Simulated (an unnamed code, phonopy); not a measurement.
# Calculated records

## How LiF (Griceite, Fm-3m) expands on warming

Symmetry: Fm-3m, No. 225, cubic system. The conventional cell has a = 3.909 Å, b = 3.909 Å, c = 3.909 Å, α = 90.00°, β = 90.00°, γ = 90.00°. Li has 6 F at 1.95 Å nearest. Nearest to F lie 6 Li at 1.95 Å. Farther neighbours and most contacts between anions are not listed.

```
Li F
1.0
     0.00000    1.95445    1.95445
     1.95445    0.00000    1.95445
     1.95445    1.95445    0.00000
Li F
1 1
Cartesian
  0.0000 0.0000 0.0000
  1.9545 1.9545 1.9545
```

* method: DFT LDA, scalar-relativistic, plane waves, PAW
* program: the unnamed code and phonopy 4.10.0
* settings of one run: cutoff 487.2 eV, 14×14×14 k-mesh, fixed occupations, highest temperature 800 K, menu sort converge, 7×7×7 q-mesh
* cost: 8 runs, 62 min in all on 4 threads of Arm Neoverse V2, shared host (the runs of this entry)
* notes: The program’s warnings: thermal expansion settings.
* settings of these figures: LDA, 487.2 eV, k 14×14×14, q 7×7×7
* volume expansion coefficient at 298 K: 106.6 1e-6/K
* C_P at 298 K: 21.35 J/mol-atom/K
* entropy at 298 K: 17.83 J/mol-atom/K
* isothermal bulk modulus at 298 K: 72.10 GPa
* Grüneisen parameter at 298 K: 1.782
* volume at 298 K: 7.782 Å³/atom
* principal linear expansion coefficients at 298 K: 35.52, 35.52, 35.52 1e-6/K

Near room temperature LiF (Griceite) expands by 107 × 10⁻⁶/K in volume by LDA, with C_P = 21.4 J/(mol K) per mole of atoms and B_T = 72.1 GPa. Between 298.15 and 800 K the bulk modulus falls by 60 % and the Grüneisen parameter grows; in this range the quasi-harmonic approximation, which lacks anharmonicity at fixed volume, tends to overshoot.

[Logs are printed without paths, hosts, clocks, repeated set-up lines and the standing remarks that a program may print on its own settings, such as how far it seeks lower states.]

[Hosts, paths, dates, database ids (printed as entryN), source tags and the programs' standing remarks are cut or masked in the printed files.]

[A step with changed settings may run another functional than the one named; its input shows which.]
